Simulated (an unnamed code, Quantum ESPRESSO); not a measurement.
# SmP (Fm-3m): faulty phonon inputs, part 2 of 2

Aim: a sound run on SmP (Fm-3m), then inputs with one fault each.

Quantum ESPRESSO 7.5; DFT PBEsol, scalar-relativistic, plane waves, PseudoDojo norm-conserving, 4f in core pseudopotentials.

So far. Step 2 (Self-consistent run for the response): The cell stands at -0.096 GPa, close enough for phonons.

## (3) Linear response on the mesh (continued)

Optical modes; normalised displacements of the dynamical-matrix file. Modes at Γ, with each element's share of the kinetic energy:

```
mode  frequency (cm⁻¹)  symmetry  Sm %  P %
   1             227.2       T1u    17   83
   2             227.2       T1u    17   83
   3             227.2       T1u    17   83
```

Displacements in mode 3 (227.2 cm⁻¹), the largest set to 1:
```
Sm1  0.08  0.21  0.18
P2  -0.41 -1.00 -0.86
```

The acoustic modes at Γ come out as far as 6.0 cm⁻¹ from zero, where they should vanish, a small numerical error.

## (4) Ground state: a misspelt card

A fault is put into the input on purpose.

Contents of scf.in:

```
 &control
    calculation='scf',
    prefix='x',
    outdir='./tmp',
    pseudo_dir='./pseudo',
    tprnfor=.true.,
    tstress=.true.,
 /
 &system
    ibrav=0,
    nat=2,
    ntyp=2,
    ecutwfc=42.0,
    input_dft='pbesol',
    occupations='smearing',
    smearing='mv',
    degauss=0.02,
 /
 &electrons
    conv_thr=1.0d-10,
    mixing_beta=0.7,
    electron_maxstep=60,
 /
ATOMIC_SPECIES
 Sm    150.3600  Sm.upf
 P      30.9738  P.upf
CELL_PARAMETERS angstrom
    -2.856229434    0.000000000    2.856229434
     0.000000000    2.856229434    2.856229434
    -2.856229434    2.856229434    0.000000000
ATOMIC_POSITION crystal
 Sm     0.000000000   0.000000000   0.000000000
 P      0.500000000   0.500000000   0.500000000
K_POINTS automatic
 12 12 12 0 0 0
```

The run is started by

```console
OMP_NUM_THREADS=1 mpirun -n 4 pw.x -nk 4 -in scf.in > scf.out
```

The log of the run:

```text
[banner, memory and clock lines left out]
Program PWSCF v.7.5

Warning: card ATOMIC_POSITION CRYSTAL ignored
Warning: card  SM     0.000000000   0.000000000   0.000000000 ignored
Warning: card  P      0.500000000   0.500000000   0.500000000 ignored

     IMPORTANT: XC functional enforced from input :
     Exchange-correlation= PBESOL
                           (   1   4  10   8   0   0   0)
     Any further DFT definition will be discarded
     Please, verify this is what you really want

 %%%%%%%%%%%%%%%%%%%%%%%%%%%%%%%%%%%%%%%%%%%%%%%%%%%%%%%%%%%%%%%%%%%%%%%%%%%%%%
     Error in routine pos_iosys (1):
     atomic position info missing
 %%%%%%%%%%%%%%%%%%%%%%%%%%%%%%%%%%%%%%%%%%%%%%%%%%%%%%%%%%%%%%%%%%%%%%%%%%%%%%

     stopping ...
[abort message of the MPI launcher left out]
[abort message of the MPI launcher left out]
```

The program refused the input: “Error in routine pos_iosys (1): atomic position info missing”.

The fault: a misspelt card.

Card names are matched letter by letter.

## (5) Ground state: an atom off its rest

Changes to scf.in since step 4:

```diff
@@ -30,4 +30,4 @@
     -2.856229434    2.856229434    0.000000000
-ATOMIC_POSITION crystal
- Sm     0.000000000   0.000000000   0.000000000
+ATOMIC_POSITIONS crystal
+ Sm    -0.035011193   0.035011193  -0.017505597
  P      0.500000000   0.500000000   0.500000000
```

The log of the run:

```text
[banners, grids, parts of the stress and lines that vanish by symmetry left out]
[banner, memory and clock lines left out]
Program PWSCF v.7.5

[...]
Exchange-correlation= PBESOL
                           (   1   4  10   8   0   0   0)
[...]
kinetic-energy cutoff     =      42.0000  Ry
     charge density cutoff     =     168.0000  Ry
     scf convergence threshold =      1.0E-10
[...]
Exchange-correlation= PBESOL
                           (   1   4  10   8   0   0   0)
[...]
2 Sym. Ops. (no inversion) found
[...]
number of k points=   476  Marzari-Vanderbilt smearing, width (Ry)=  0.0200
[...]
End of self-consistent calculation
[...]
the Fermi energy is     9.9925 ev
!    total energy              =     -94.03638819 Ry
[...]
convergence has been achieved in  10 iterations
[...]
atom    1 type  1   force =    -0.03055976   -0.00906519    0.00000000
     atom    2 type  2   force =     0.03055976    0.00906519   -0.00000000
     Total force =     0.045079     Total SCF correction =     0.000001
[...]
total   stress  (Ry/bohr**3)                   (kbar)     P=        6.73
[...]
XML data file, charge density, pseudopotentials, collected wavefunctions
```

The run ended normally, but on settings that are not sound.

The fault: an atom off its rest; the pressure is 0.673 GPa against -0.09600 GPa in the sound run.

Away from a minimum forces act and symmetry drops; the atoms have to be relaxed first.

## (6) Zone-centre response: an atom off its rest

The response is run on the faulty ground state of the step before.

Contents of ph.in:

```
phonons
 &inputph
    prefix='x',
    outdir='./tmp',
    fildyn='b.dyn',
    tr2_ph=1.0d-18,
    alpha_mix(1)=0.4,
    nmix_ph=8,
    niter_ph=50,
 /
0.000000000 0.000000000 0.000000000
```

The run is started by

```console
OMP_NUM_THREADS=1 mpirun -n 4 ph.x -nk 4 -in ph.in > ph.out
```

The log of the run:

```text
[banners, grids, parts of the stress and lines that vanish by symmetry left out]
[banner, memory and clock lines left out]
Program PHONON v.7.5

[...]
Exchange-correlation= PBESOL
                           (   1   4  10   8   0   0   0)
[...]
kinetic-energy cut-off    =      42.0000  Ry
     charge density cut-off    =     168.0000  Ry
     convergence threshold     =      1.0E-18
[...]
Exchange-correlation= PBESOL
                           (   1   4  10   8   0   0   0)
[...]
q = (   0.0000000   0.0000000   0.0000000 )
      3 Sym.Ops. (with q -> -q+G )
     G cutoff =  247.9496  (  11575 G-vectors)     FFT grid: ( 32, 32, 32)
     number of k points=   476  Marzari-Vanderbilt smearing, width (Ry)=  0.0200
[...]
Mode symmetry, C_s (m)     point group:
[...]
Representation #   1 mode #   1
[...]
End of self-consistent calculation
     Convergence has been achieved
     Representation #   2 mode #   2
[...]
End of self-consistent calculation
     Convergence has been achieved
     Representation #   3 mode #   3
[...]
End of self-consistent calculation
     Convergence has been achieved
     Representation #   4 mode #   4
[...]
End of self-consistent calculation
     Convergence has been achieved
     Representation #   5 mode #   5
[...]
End of self-consistent calculation
     Convergence has been achieved
     Representation #   6 mode #   6
     Self-consistent Calculation
      thresh= 1.000E-02 alpha_mix =  0.400 |ddv_scf|^2 =  1.701E-06
      thresh= 1.304E-04 alpha_mix =  0.400 |ddv_scf|^2 =  8.162E-08
```

The run was cut off at its time limit.

The fault: an atom off its rest.

Away from a minimum forces act and symmetry drops; the atoms have to be relaxed first.

## (7) Outcome

```json
{
 "A misspelt card (pw.x)": "refused: Error in routine pos_iosys (1): atomic position info missing",
 "An atom off its rest (pw.x)": "ran to the end; the pressure is 0.673 GPa against -0.09600 GPa in the sound run",
 "An atom off its rest (ph.x)": "cut off at the time limit"
}
```

An error message ends the chain for a misspelt card. With an atom off its rest the run met its time limit without a result.

[Host names and launcher messages were left out of these logs when they were recorded.]

[Logs are printed without paths, hosts, clocks, repeated set-up lines and the standing remarks that a program may print on its own settings, such as how far it seeks lower states.]

[Hosts, paths, dates, database ids (printed as entryN), source tags and the programs' standing remarks are cut or masked in the printed files.]
